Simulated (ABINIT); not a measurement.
# Beyond one shot: AgBr (Fm-3m), part 2 of 2

How far does self-consistency move the gap of AgBr (Fm-3m)?

ABINIT 10.8.3; PBE and many-body steps on it, plane waves. Known limits of the many-body steps: not at the basis limit; d shell near the gap, gap tends to lie low; no spin-orbit coupling; coarse k mesh.

So far. Step 17 (Self-consistent COHSEX, cycle 5): Against the cycle before, the gap moves by −0.025 eV.

The database entry behind the starting cell differs from later determinations by our own check (about 0.6 % short of the room-temperature cell), so it need not match the best structure at ambient conditions.

## (19) Screening, 4×4×4 mesh, 89 bands, screening to 136.1 eV

This step: RPA screening on PBE from quasiparticle energies and orbitals, plane waves, norm-conserving pseudopotentials.

File run.abi:

```
acell 3*1.0 Angstrom
rprim 
  -0.000000000000 2.870150000000 2.870150000000
  2.870150000000 0.000000000000 2.870150000000
  2.870150000000 2.870150000000 0.000000000000
ntypat 2
znucl 47 35
natom 2
typat 1 2
xred 
  0.000000000000 0.000000000000 0.000000000000
  0.500000000000 0.500000000000 0.500000000000
pp_dirpath "pseudos"
pseudos "Ag.upf, Br.upf"
ecut 37
ngkpt 4 4 4
nshiftk 1
shiftk 0 0 0
kptopt 1
chksymbreak 0
istwfk *1
occopt 1
irdwfk 1
optdriver 3
nband 89
ecuteps 5
inclvkb 2
awtr 1
symchi 1
gwcalctyp 27
nfreqre 1
nfreqim 0
irdqps 1
nqptdm 7
qptdm 
  0.2500000000 0.0000000000 0.0000000000
  0.5000000000 0.0000000000 0.0000000000
  0.2500000000 0.2500000000 0.0000000000
  0.5000000000 0.2500000000 0.0000000000
  -0.2500000000 0.2500000000 0.0000000000
  0.5000000000 0.5000000000 0.0000000000
  -0.2500000000 0.5000000000 0.2500000000
indata_prefix "in"
outdata_prefix "out"
tmpdata_prefix "tmp"
```

File mrgscr.stdin:

```
2
merged
q0_SCR
out_SCR
1
```

The run is started by

```sh
$ OMP_NUM_THREADS=1 mpirun -n 4 abinit run.abi > log; mrgscr < mrgscr.stdin
```

Run time: 10 s. Hardware: 4 MPI ranks of AMD EPYC 9R45, shared host; peak memory 0.82 GiB; 41 s of CPU time.

Numbers from this step:

```
plasma frequency                    : 27.53 eV
plane waves in the screening matrix : 169
```

This screening reads the quasiparticle levels of the cycle before.

## (20) Self-consistent COHSEX, cycle 6

This step: self-consistent COHSEX on PBE, plane waves, norm-conserving pseudopotentials.

Edit run.abi of step 19 so:

```diff
@@ -23,14 +23,10 @@
 irdwfk 1
-optdriver 3
+optdriver 4
 nband 89
-ecuteps 5
-inclvkb 2
-awtr 1
-symchi 1
 gwcalctyp 27
-nfreqre 1
-nfreqim 0
-irdqps 1
-nqptdm 7
-qptdm 
+ecutsigx 37
+symsigma 0
+nkptgw 8
+kptgw 
+  0.0000000000 0.0000000000 0.0000000000
   0.2500000000 0.0000000000 0.0000000000
@@ -42,2 +38,15 @@
   -0.2500000000 0.5000000000 0.2500000000
+bdgw 
+  6 21
+  6 21
+  6 21
+  6 21
+  6 21
+  6 21
+  6 21
+  6 21
+ecuteps 5
+irdscr 1
+irdqps 1
+rhoqpmix 0.3
 indata_prefix "in"
```

The run is started by

```sh
$ OMP_NUM_THREADS=1 mpirun -n 4 abinit run.abi > log
```

Elapsed: 38 s, on 4 MPI ranks; peak memory 1.5 GiB.

Numbers from this step:

| Quantity | Value |
| --- | --- |
| quasiparticle gap on the mesh | 2.819 eV |
| gap of the density functional on the mesh | 0.6721 eV |
| k of the valence top | 0.5, 0, 0 |
| k of the conduction bottom | 0, 0, 0 |
| least direct quasiparticle gap on the computed points | 4.884 eV |

Against the cycle before, the gap moves by −0.033 eV.

## (21) Screening, 4×4×4 mesh, 89 bands, screening to 136.1 eV

This step: RPA screening on PBE, plane waves, norm-conserving pseudopotentials.

File run.abi:

```
acell 3*1.0 Angstrom
rprim 
  -0.000000000000 2.870150000000 2.870150000000
  2.870150000000 0.000000000000 2.870150000000
  2.870150000000 2.870150000000 0.000000000000
ntypat 2
znucl 47 35
natom 2
typat 1 2
xred 
  0.000000000000 0.000000000000 0.000000000000
  0.500000000000 0.500000000000 0.500000000000
pp_dirpath "pseudos"
pseudos "Ag.upf, Br.upf"
ecut 37
ngkpt 4 4 4
nshiftk 1
shiftk 0 0 0
kptopt 1
chksymbreak 0
istwfk *1
occopt 1
irdwfk 1
optdriver 3
nband 89
ecuteps 5
inclvkb 2
awtr 1
symchi 1
gwcalctyp 27
nfreqre 1
nfreqim 0
mbpt_sciss 2.472 eV
nqptdm 1
qptdm 
  0 0 0
indata_prefix "in"
outdata_prefix "out"
tmpdata_prefix "tmp"
```

It took 3.6 s on 4 MPI ranks; peak memory 0.73 GiB.

This step gave:

* ε∞ with local fields, on this mesh, along the program's q direction: 4.98
* the same without local fields: 5.348
* plasma frequency: 27.53 eV
* plane waves in the screening matrix: 169

This screening uses the functional's bands under a rigid shift, the mean opening of the cycle before.

## (22) Screening, 4×4×4 mesh, 89 bands, screening to 136.1 eV

This step: RPA screening on PBE from quasiparticle energies and orbitals, plane waves, norm-conserving pseudopotentials.

Edit run.abi of step 21 so:

```diff
@@ -32,6 +32,12 @@
 nfreqim 0
-mbpt_sciss 2.472 eV
-nqptdm 1
+irdqps 1
+nqptdm 7
 qptdm 
-  0 0 0
+  0.2500000000 0.0000000000 0.0000000000
+  0.5000000000 0.0000000000 0.0000000000
+  0.2500000000 0.2500000000 0.0000000000
+  0.5000000000 0.2500000000 0.0000000000
+  -0.2500000000 0.2500000000 0.0000000000
+  0.5000000000 0.5000000000 0.0000000000
+  -0.2500000000 0.5000000000 0.2500000000
 indata_prefix "in"
```

mrgscr.stdin is that of step 19.

The run is started by

```sh
$ OMP_NUM_THREADS=1 mpirun -n 4 abinit run.abi > log; mrgscr < mrgscr.stdin
```

Elapsed: 10 s, on 4 MPI ranks; peak memory 0.82 GiB; 39 s of CPU time.

This step gave:

```
plasma frequency                    : 27.53 eV
plane waves in the screening matrix : 169
```

This screening reads the quasiparticle levels of the cycle before.

## (23) Self-consistent COHSEX, cycle 7

This step: self-consistent COHSEX on PBE, plane waves, norm-conserving pseudopotentials.

Edit run.abi of step 22 so:

```diff
@@ -23,14 +23,10 @@
 irdwfk 1
-optdriver 3
+optdriver 4
 nband 89
-ecuteps 5
-inclvkb 2
-awtr 1
-symchi 1
 gwcalctyp 27
-nfreqre 1
-nfreqim 0
-irdqps 1
-nqptdm 7
-qptdm 
+ecutsigx 37
+symsigma 0
+nkptgw 8
+kptgw 
+  0.0000000000 0.0000000000 0.0000000000
   0.2500000000 0.0000000000 0.0000000000
@@ -42,2 +38,15 @@
   -0.2500000000 0.5000000000 0.2500000000
+bdgw 
+  6 21
+  6 21
+  6 21
+  6 21
+  6 21
+  6 21
+  6 21
+  6 21
+ecuteps 5
+irdscr 1
+irdqps 1
+rhoqpmix 0.3
 indata_prefix "in"
```

The run is started by

```sh
$ OMP_NUM_THREADS=1 mpirun -n 4 abinit run.abi > log
```

The job ended after 38 s (4 MPI ranks; peak memory 1.5 GiB).

This step gave:

```yaml
quasiparticle_gap_on_the_mesh: 2.794 eV
gap_of_the_density_functional_on_the_mesh: 0.6721 eV
k_of_the_valence_top: 0.5, 0, 0
k_of_the_conduction_bottom: 0, 0, 0
least_direct_quasiparticle_gap_on_the_computed_points: 4.861 eV
```

Against the cycle before, the gap moves by −0.025 eV.

## (24) Screening, 4×4×4 mesh, 89 bands, screening to 136.1 eV

This step: RPA screening on PBE, plane waves, norm-conserving pseudopotentials.

File run.abi:

```
acell 3*1.0 Angstrom
rprim 
  -0.000000000000 2.870150000000 2.870150000000
  2.870150000000 0.000000000000 2.870150000000
  2.870150000000 2.870150000000 0.000000000000
ntypat 2
znucl 47 35
natom 2
typat 1 2
xred 
  0.000000000000 0.000000000000 0.000000000000
  0.500000000000 0.500000000000 0.500000000000
pp_dirpath "pseudos"
pseudos "Ag.upf, Br.upf"
ecut 37
ngkpt 4 4 4
nshiftk 1
shiftk 0 0 0
kptopt 1
chksymbreak 0
istwfk *1
occopt 1
irdwfk 1
optdriver 3
nband 89
ecuteps 5
inclvkb 2
awtr 1
symchi 1
gwcalctyp 27
nfreqre 1
nfreqim 0
mbpt_sciss 2.450 eV
nqptdm 1
qptdm 
  0 0 0
indata_prefix "in"
outdata_prefix "out"
tmpdata_prefix "tmp"
```

Elapsed: 3.6 s, on 4 MPI ranks; peak memory 0.74 GiB; 13 s of CPU time.

This step gave:

```yaml
eps_infinity_with_local_fields_on_this_mesh_along_the_program_s_q_direction: 4.991
the_same_without_local_fields: 5.360
plasma_frequency: 27.53 eV
plane_waves_in_the_screening_matrix: 169
```

This screening uses the functional's bands under a rigid shift, the mean opening of the cycle before.

## (25) Screening, 4×4×4 mesh, 89 bands, screening to 136.1 eV

This step: RPA screening on PBE from quasiparticle energies and orbitals, plane waves, norm-conserving pseudopotentials.

Edit run.abi of step 24 so:

```diff
@@ -32,6 +32,12 @@
 nfreqim 0
-mbpt_sciss 2.450 eV
-nqptdm 1
+irdqps 1
+nqptdm 7
 qptdm 
-  0 0 0
+  0.2500000000 0.0000000000 0.0000000000
+  0.5000000000 0.0000000000 0.0000000000
+  0.2500000000 0.2500000000 0.0000000000
+  0.5000000000 0.2500000000 0.0000000000
+  -0.2500000000 0.2500000000 0.0000000000
+  0.5000000000 0.5000000000 0.0000000000
+  -0.2500000000 0.5000000000 0.2500000000
 indata_prefix "in"
```

mrgscr.stdin is that of step 22.

The run is started by

```sh
$ OMP_NUM_THREADS=1 mpirun -n 4 abinit run.abi > log; mrgscr < mrgscr.stdin
```

Wall time 10 s (4 MPI ranks); peak memory 0.83 GiB.

Numbers from this step:

```yaml
plasma_frequency: 27.53 eV
plane_waves_in_the_screening_matrix: 169
```

This screening reads the quasiparticle levels of the cycle before.

## (26) Self-consistent COHSEX, cycle 8

This step: self-consistent COHSEX on PBE, plane waves, norm-conserving pseudopotentials.

Edit run.abi of step 25 so:

```diff
@@ -23,14 +23,10 @@
 irdwfk 1
-optdriver 3
+optdriver 4
 nband 89
-ecuteps 5
-inclvkb 2
-awtr 1
-symchi 1
 gwcalctyp 27
-nfreqre 1
-nfreqim 0
-irdqps 1
-nqptdm 7
-qptdm 
+ecutsigx 37
+symsigma 0
+nkptgw 8
+kptgw 
+  0.0000000000 0.0000000000 0.0000000000
   0.2500000000 0.0000000000 0.0000000000
@@ -42,2 +38,15 @@
   -0.2500000000 0.5000000000 0.2500000000
+bdgw 
+  6 21
+  6 21
+  6 21
+  6 21
+  6 21
+  6 21
+  6 21
+  6 21
+ecuteps 5
+irdscr 1
+irdqps 1
+rhoqpmix 0.3
 indata_prefix "in"
```

The run is started by

```sh
$ OMP_NUM_THREADS=1 mpirun -n 4 abinit run.abi > log
```

Elapsed: 37 s, on 4 MPI ranks; peak memory 1.5 GiB.

This step gave:

```yaml
quasiparticle_gap_on_the_mesh: 2.777 eV
gap_of_the_density_functional_on_the_mesh: 0.6721 eV
k_of_the_valence_top: 0.5, 0, 0
k_of_the_conduction_bottom: 0, 0, 0
least_direct_quasiparticle_gap_on_the_computed_points: 4.847 eV
```

Against the cycle before, the gap moves by −0.017 eV.

## (27) Screening, 4×4×4 mesh, 89 bands, screening to 136.1 eV

This step: RPA screening on PBE, plane waves, norm-conserving pseudopotentials.

File run.abi:

```
acell 3*1.0 Angstrom
rprim 
  -0.000000000000 2.870150000000 2.870150000000
  2.870150000000 0.000000000000 2.870150000000
  2.870150000000 2.870150000000 0.000000000000
ntypat 2
znucl 47 35
natom 2
typat 1 2
xred 
  0.000000000000 0.000000000000 0.000000000000
  0.500000000000 0.500000000000 0.500000000000
pp_dirpath "pseudos"
pseudos "Ag.upf, Br.upf"
ecut 37
ngkpt 4 4 4
nshiftk 1
shiftk 0 0 0
kptopt 1
chksymbreak 0
istwfk *1
occopt 1
irdwfk 1
optdriver 3
nband 89
ecuteps 5
inclvkb 2
awtr 1
symchi 1
gwcalctyp 27
nfreqre 1
nfreqim 0
mbpt_sciss 2.436 eV
nqptdm 1
qptdm 
  0 0 0
indata_prefix "in"
outdata_prefix "out"
tmpdata_prefix "tmp"
```

The job ended after 3.6 s (4 MPI ranks; peak memory 0.74 GiB).

This step gave:

| Item | Value |
| --- | --- |
| ε∞ with local fields, on this mesh, along the program's q direction | 4.997 |
| the same without local fields | 5.367 |
| plasma frequency | 27.53 eV |
| plane waves in the screening matrix | 169 |

This screening uses the functional's bands under a rigid shift, the mean opening of the cycle before.

## (28) Screening, 4×4×4 mesh, 89 bands, screening to 136.1 eV

This step: RPA screening on PBE from quasiparticle energies and orbitals, plane waves, norm-conserving pseudopotentials.

Edit run.abi of step 27 so:

```diff
@@ -32,6 +32,12 @@
 nfreqim 0
-mbpt_sciss 2.436 eV
-nqptdm 1
+irdqps 1
+nqptdm 7
 qptdm 
-  0 0 0
+  0.2500000000 0.0000000000 0.0000000000
+  0.5000000000 0.0000000000 0.0000000000
+  0.2500000000 0.2500000000 0.0000000000
+  0.5000000000 0.2500000000 0.0000000000
+  -0.2500000000 0.2500000000 0.0000000000
+  0.5000000000 0.5000000000 0.0000000000
+  -0.2500000000 0.5000000000 0.2500000000
 indata_prefix "in"
```

mrgscr.stdin is that of step 25.

The run is started by

```sh
$ OMP_NUM_THREADS=1 mpirun -n 4 abinit run.abi > log; mrgscr < mrgscr.stdin
```

Elapsed: 10 s, on 4 MPI ranks; peak memory 0.82 GiB.

This step gave:

```
plasma frequency                    : 27.53 eV
plane waves in the screening matrix : 169
```

This screening reads the quasiparticle levels of the cycle before.

## (29) Self-consistent COHSEX, cycle 9

This step: self-consistent COHSEX on PBE, plane waves, norm-conserving pseudopotentials.

Edit run.abi of step 28 so:

```diff
@@ -23,14 +23,10 @@
 irdwfk 1
-optdriver 3
+optdriver 4
 nband 89
-ecuteps 5
-inclvkb 2
-awtr 1
-symchi 1
 gwcalctyp 27
-nfreqre 1
-nfreqim 0
-irdqps 1
-nqptdm 7
-qptdm 
+ecutsigx 37
+symsigma 0
+nkptgw 8
+kptgw 
+  0.0000000000 0.0000000000 0.0000000000
   0.2500000000 0.0000000000 0.0000000000
@@ -42,2 +38,15 @@
   -0.2500000000 0.5000000000 0.2500000000
+bdgw 
+  6 21
+  6 21
+  6 21
+  6 21
+  6 21
+  6 21
+  6 21
+  6 21
+ecuteps 5
+irdscr 1
+irdqps 1
+rhoqpmix 0.3
 indata_prefix "in"
```

The run is started by

```sh
$ OMP_NUM_THREADS=1 mpirun -n 4 abinit run.abi > log
```

Wall time 38 s (4 MPI ranks); peak memory 1.5 GiB.

This step gave:

| Item | Value |
| --- | --- |
| quasiparticle gap on the mesh | 2.769 eV |
| gap of the density functional on the mesh | 0.6721 eV |
| k of the valence top | 0.5, 0, 0 |
| k of the conduction bottom | 0, 0, 0 |
| least direct quasiparticle gap on the computed points | 4.841 eV |

Against the cycle before, the gap moves by −0.008 eV.

## (30) Side by side

Times are wall times on 4 MPI ranks of AMD EPYC 9R45, shared host, good to a factor of about two. A run's time includes the screening step that it read.

```
                            run   mesh  bands  screening cutoff (eV)  DFT gap (eV)  gap on the mesh (eV)  direct (eV)  ε∞ used  time
                           G0W0  4×4×4     89                  136.1         0.672                 1.577        3.703     6.83  17 s
self-consistent COHSEX, cycle 1  4×4×4     89                  136.1         0.672                 2.093        4.353     6.83  51 s
self-consistent COHSEX, cycle 2  4×4×4     89                  136.1         0.672                 2.664        4.814     5.38  52 s
self-consistent COHSEX, cycle 3  4×4×4     89                  136.1         0.672                 2.849        4.939     5.07  52 s
self-consistent COHSEX, cycle 4  4×4×4     89                  136.1         0.672                 2.877        4.945     4.98  52 s
self-consistent COHSEX, cycle 5  4×4×4     89                  136.1         0.672                 2.852        4.916     4.96  53 s
self-consistent COHSEX, cycle 6  4×4×4     89                  136.1         0.672                 2.819        4.884     4.97  52 s
self-consistent COHSEX, cycle 7  4×4×4     89                  136.1         0.672                 2.794        4.861     4.98  52 s
self-consistent COHSEX, cycle 8  4×4×4     89                  136.1         0.672                 2.777        4.847     4.99  51 s
self-consistent COHSEX, cycle 9  4×4×4     89                  136.1         0.672                 2.769        4.841     5.00  52 s
```

## (31) Results

| Property | Result |
| --- | --- |
| G0W0 | 1.577 eV |
| self-consistent COHSEX, cycle 1 | 2.093 eV |
| self-consistent COHSEX, cycle 2 | 2.664 eV |
| self-consistent COHSEX, cycle 3 | 2.849 eV |
| self-consistent COHSEX, cycle 4 | 2.877 eV |
| self-consistent COHSEX, cycle 5 | 2.852 eV |
| self-consistent COHSEX, cycle 6 | 2.819 eV |
| self-consistent COHSEX, cycle 7 | 2.794 eV |
| self-consistent COHSEX, cycle 8 | 2.777 eV |
| self-consistent COHSEX, cycle 9 | 2.769 eV |
| known limits | not at the basis limit; d shell near the gap, gap tends to lie low; no spin-orbit coupling; coarse k mesh |

Only the bands that the input lists are updated; the others, empty or deep, keep the functional's energies or take a rigid shift. Self-consistent COHSEX ends at 2.77 eV, +1.19 eV from G0W0, after 9 cycles that took 7.6 min beside the first screening; the last moved the gap by 0.008 eV. Bands and cutoff are finite, so the gap is not at the basis limit. The miss can reach some tenths of an eV and take either sign; the mesh is an error of its own. The 4×4×4 mesh is coarse for this cell, which bears on the long-range parts of exchange and screening. In the updated screening the q = 0 part is built from Kohn-Sham bands under a rigid shift, the other q from the quasiparticle levels. A d shell, filled or nearly so, lies near the gap. One-shot GW converges very slowly in bands there, not always from below, and on a semilocal start the gap tends to come out low; starts rich in exact exchange can overshoot instead. The many-body steps are scalar-relativistic: spin-orbit coupling is not in them.

[Paths, hosts, dates, memory and timing lines, banners, echoed tables and standing remarks are left out of the program output.]

[Logs are printed without paths, hosts, clocks, repeated set-up lines and the standing remarks that a program may print on its own settings, such as how far it seeks lower states.]

[Runs of the session that timed out or met a known fault of the program may be left out.]

[Hosts, paths, dates, database ids (printed as entryN), source tags and the programs' standing remarks are cut or masked in the printed files.]

[G0W0 gaps are taken among the corrected bands and points alone; a level outside them can change the order at an edge.]

[Where the unnamed code stands beside ABINIT at settings called matched, ABINIT's density can come from a denser mesh and the files from another edition; pairs whose starting gaps differed by over 0.03 eV were left out, so agreement reads better than it is.]
